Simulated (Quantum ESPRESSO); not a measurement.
# Simulated XPS, UPS and emission spectra of TlBr, part 2 of 2

Aim: the valence spectrum of TlBr from He I to hard X-rays, and which orbitals make each feature.

Quantum ESPRESSO 7.5; DFT, PBE, plane waves, ultrasoft GBRV pseudopotentials, scalar-relativistic (the session's first sound run).

So far. Step 10 (A coarser DOS mesh: self-consistent run): The run ends at a pressure of 0.52 GPa. Step 13 (Other settings: self-consistent run: diagonalization = …): Against step 2 (now other solver), the free energy stays within 0.05 meV an atom, the gap on the k-mesh stays at 1.86 eV and the pressure goes from 0.52 to 0.45 GPa. The two runs end at the same energy.

## Step 15: Projected DOS and spectra: diagonalization = "paro"

Input file projwfc.in:

```
&projwfc
  prefix = 'pes'
  outdir = './tmp'
  filpdos = 'pes'
  ngauss = 0
  degauss = 0.00735
  DeltaE = 0.05
  Emin = -30.12
  Emax = 17.88
/
```

On the command line:

```
OMP_NUM_THREADS=1 mpirun -n 4 projwfc.x -nk 4 -in projwfc.in > projwfc.out
```

Elapsed: 1.2 s, on 4 MPI ranks of Arm Neoverse V1, shared host.

The DOS has structure finer than the step of the table below, so its rows give means over 1 eV, whole bins alone (the curve runs from -14.0 to 11.9 eV). Peaks (eV: height): total -13.4: 6.26, -10.0: 41.6; Tl 5d -10.0: 41.5; Br 4p -1.9: 2.49, -1.2: 3.22, -0.9: 3.39, -0.3: 1.59; Tl 6s -5.0: 1.58, -4.1: 0.597, -1.2: 0.379, -0.3: 0.457; Tl 6p 3.7: 2.46, 4.7: 1.41, 5.3: 1.33, 6.3: 2.29.

Table of DOS by E, zero at the valence-band maximum; means over each step; values in states/eV/cell:

| E (eV) | total | Tl 5d | Br 4p | Tl 6s | Tl 6p | Br 4s |
| --- | --- | --- | --- | --- | --- | --- |
| -13 | 1.31 | 0.0141 | 5.9e-4 | 0.00205 | 0.0905 | 1.21 |
| -12 | 0 | 0 | 0 | 0 | 0 | 0 |
| -11 | 0 | 0 | 0 | 0 | 0 | 0 |
| -10 | 10.00 | 9.96 | 0.0162 | 0.00262 | 0.00507 | 0.0178 |
| -9 | 0 | 0 | 0 | 0 | 0 | 0 |
| -8 | 0 | 0 | 0 | 0 | 0 | 0 |
| -7 | 0 | 0 | 0 | 0 | 0 | 0 |
| -6 | 0.0206 | 1.4e-4 | 0.00636 | 0.0136 | 4.2e-4 | 7.7e-5 |
| -5 | 1.37 | 0.00399 | 0.302 | 0.920 | 0.113 | 0.0314 |
| -4 | 0.517 | 0.00112 | 0.0924 | 0.357 | 0.0642 | 0.00188 |
| -3 | 0.402 | 7.5e-4 | 0.235 | 0.0782 | 0.0863 | 9.0e-4 |
| -2 | 2.27 | 0.00801 | 1.78 | 0.138 | 0.329 | 0.0117 |
| -1 | 2.86 | 0.00628 | 2.47 | 0.248 | 0.116 | 0.00653 |
| 0 | 0.556 | 5.5e-4 | 0.422 | 0.122 | 0.00900 | 0.00151 |
| 1 | 0 | 0 | 0 | 0 | 0 | 0 |
| 2 | 0.122 | 4.8e-5 | 0.00639 | 0.00138 | 0.104 | 0.00796 |
| 3 | 0.864 | 6.1e-4 | 0.0953 | 0.0166 | 0.684 | 0.0407 |
| 4 | 1.63 | 0.00114 | 0.231 | 0.0324 | 1.24 | 0.0506 |
| 5 | 1.34 | 8.5e-4 | 0.176 | 0.0263 | 1.07 | 0.0110 |
| 6 | 1.68 | 7.7e-4 | 0.112 | 0.0245 | 1.43 | 0.00571 |
| 7 | 0.413 | 6.8e-5 | 0.0147 | 0.00166 | 0.340 | 6.2e-5 |
| 8 | 0.627 | 0 | 0.00223 | 2.6e-4 | 0.0228 | 2.3e-4 |
| 9 | 1.14 | 0 | 0.00538 | 1.5e-4 | 0.0126 | 3.7e-4 |
| 10 | 0.641 | 0 | 0.00293 | 1.4e-4 | 0.00966 | 4.7e-4 |
| 11 | 2.57 | 1.2e-4 | 0.00927 | 0.00314 | 0.0411 | 0.00158 |

The gap from the DOS mesh moves by 0.00 eV at most against the base run, so this change doesn't matter for them.

## Step 16: Other settings: self-consistent run

Against step 2, at the same geometry, the occupations, the smearing width and the solver change.

This step: DFT, PBE, plane waves, ultrasoft GBRV pseudopotentials, scalar-relativistic; changed: smearing = "mv", degauss = 0.01984, diagonalization = "rmm-davidson" (Quantum ESPRESSO 7.5).

Other settings are tried.

Input file scf.in:

```
&control
  calculation = 'scf'
  prefix = 'pes'
  outdir = './tmp'
  pseudo_dir = './pp'
  tprnfor = .true.
  tstress = .true.
/
&system
  ibrav = 0
  nat = 2
  ntyp = 2
  ecutwfc = 40.0
  ecutrho = 200.0
  occupations = 'smearing'
  nbnd = 18
  smearing = 'mv'
  degauss = 0.01984
/
&electrons
  conv_thr = 1.2e-08
  mixing_beta = 0.5
  electron_maxstep = 120
  diagonalization = 'rmm-davidson'
/
ATOMIC_SPECIES
Tl 204.3800 tl_pbe_v1.2.uspp.F.UPF
Br 79.9040 br_pbe_v1.4.uspp.F.UPF
CELL_PARAMETERS angstrom
 3.980000000 0.000000000 0.000000000
 0.000000000 3.980000000 0.000000000
 0.000000000 0.000000000 3.980000000
ATOMIC_POSITIONS crystal
Tl 0.000000000 0.000000000 0.000000000
Br 0.500000000 0.500000000 0.500000000
K_POINTS automatic
8 8 8 0 0 0
```

On the command line:

```
OMP_NUM_THREADS=1 mpirun -n 4 pw.x -nk 4 -in scf.in > scf.out
```

Wall time 6.5 s (4 MPI ranks).

Residual by cycle:

cycle, log10 residual and a bar from the least value:
```
        1       -0.1 ##############################
        2       -1.3 ##########################
        3       -2.2 #######################
        4       -3.3 ###################
        5       -3.9 ################
        6       -4.4 ###############
        7       -4.8 #############
        8       -6.6 #######
        9       -6.9 ######
       10       -8.5
```

The run finished with changed settings (smearing = "mv", degauss = 0.01984 and diagonalization = "rmm-davidson"); it serves as a test.

## Step 17: Other settings: levels for the DOS

Input file nscf.in:

```
&control
  calculation = 'nscf'
  prefix = 'pes'
  outdir = './tmp'
  pseudo_dir = './pp'
  verbosity = 'high'
/
&system
  ibrav = 0
  nat = 2
  ntyp = 2
  ecutwfc = 40.0
  ecutrho = 200.0
  occupations = 'smearing'
  nbnd = 18
  smearing = 'mv'
  degauss = 0.01984
/
&electrons
  conv_thr = 1.2e-08
  mixing_beta = 0.5
  electron_maxstep = 120
  diagonalization = 'rmm-davidson'
  diago_full_acc = .true.
/
ATOMIC_SPECIES
Tl 204.3800 tl_pbe_v1.2.uspp.F.UPF
Br 79.9040 br_pbe_v1.4.uspp.F.UPF
CELL_PARAMETERS angstrom
 3.980000000 0.000000000 0.000000000
 0.000000000 3.980000000 0.000000000
 0.000000000 0.000000000 3.980000000
ATOMIC_POSITIONS crystal
Tl 0.000000000 0.000000000 0.000000000
Br 0.500000000 0.500000000 0.500000000
K_POINTS automatic
10 10 10 0 0 0
```

On the command line:

```
OMP_NUM_THREADS=1 mpirun -n 4 pw.x -nk 4 -in nscf.in > nscf.out
```

It took 7.9 s on 4 MPI ranks; 31 s of CPU time.

The run finished with changed settings (smearing = "mv", degauss = 0.01984 and diagonalization = "rmm-davidson"); it serves as a test.

## Step 18: Projected DOS and spectra

projwfc.in, as its differences from that of step 15:

```diff
@@ -7,4 +7,4 @@
   DeltaE = 0.05
-  Emin = -30.12
-  Emax = 17.88
+  Emin = -29.6
+  Emax = 18.4
 /
```

On the command line:

```
OMP_NUM_THREADS=1 mpirun -n 4 projwfc.x -nk 4 -in projwfc.in > projwfc.out
```

The job ended after 1.2 s (4 MPI ranks).

The run finished with changed settings (smearing = "mv", degauss = 0.01984 and diagonalization = "rmm-davidson"); it serves as a test.

Side by side:

| quantity | this run | sound run | difference |
| --- | --- | --- | --- |
| share of occupied states in no projected shell (of the occupied states in the window) | 0.0012 | 0.0015 | -3.0e-4 |

## Step 19: What came out

| Item | Value |
| --- | --- |
| least gap on the mesh and the path | 1.86 eV |
| strongest listed peak within 13 eV of the zero, at 1486.7 eV | 10.0 eV binding, mostly Tl 5d |
| strongest listed peak within 13 eV of the zero, at 21.2 eV | 1.0 eV binding, mostly Br 4p |
| Tl 5d centre of the filled part | -9.97 eV (10.0 states an atom) |
| PBE | gap 1.86 eV, highest Al Kα peak within 13 eV at 10.0 eV (Tl 5d) |
| spin–orbit | gap 1.25 eV, highest Al Kα peak within 13 eV at 9.1 eV (Tl 5d) |
| coarse-dos | gap 1.86 eV on a coarse mesh, an upper bound, highest Al Kα peak within 13 eV at 10.0 eV (Tl 5d) |
| other settings | gap 1.86 eV, highest Al Kα peak within 13 eV at 10.0 eV (Tl 5d) |

In words: TlBr is an insulator or semiconductor at the base level (gap 1.86 eV), and its valence spectrum changes with photon energy as the shells' cross sections do. At 1486.7 eV the valence spectrum has its highest listed peak within 13 eV at 10.0 eV (Tl 5d). The shell named is the one with most of the intensity, cross sections included, not always the one with most states there. With spin-orbit coupling on, the gap moves from 1.86 to 1.25 eV. With spin-orbit coupling on, the gap on the path moves from 1.86 to 1.25 eV. With coarser mesh for the DOS, the gap stays within 0.02 eV. At 21.2 eV the area is led by Br 4p (95 %), at 5950 eV by Tl 5d (79 %), a shell that the model's window at 21.2 eV leaves out. These are Kohn–Sham levels; self-energy shifts and satellites are missing. Semilocal functionals underbind filled localised shells, so the Tl 5d peak should lie deeper in a measurement, and spin–orbit coupling splits d and f lines of heavy atoms. Each run has its own recipe for the spectra (widths, photon energies, in some runs the light), so peak heights and places can differ between runs for that reason too. Semilocal Kohn–Sham gaps are too small as a rule.

[Logs are printed without paths, hosts, clocks, repeated set-up lines and the standing remarks that a program may print on its own settings, such as how far it seeks lower states.]

[Hosts, paths, dates, database ids (printed as entryN), source tags and the programs' standing remarks are cut or masked in the printed files.]

[Maps of the electrostatic potential energy from the unnamed code leave out the sawtooth potential of an applied field or a dipole correction, so their vacuum need not be flat; work functions include it.]

[Peak lists hold at most the 14 tallest peaks of each spectrum; further lines can be left out.]
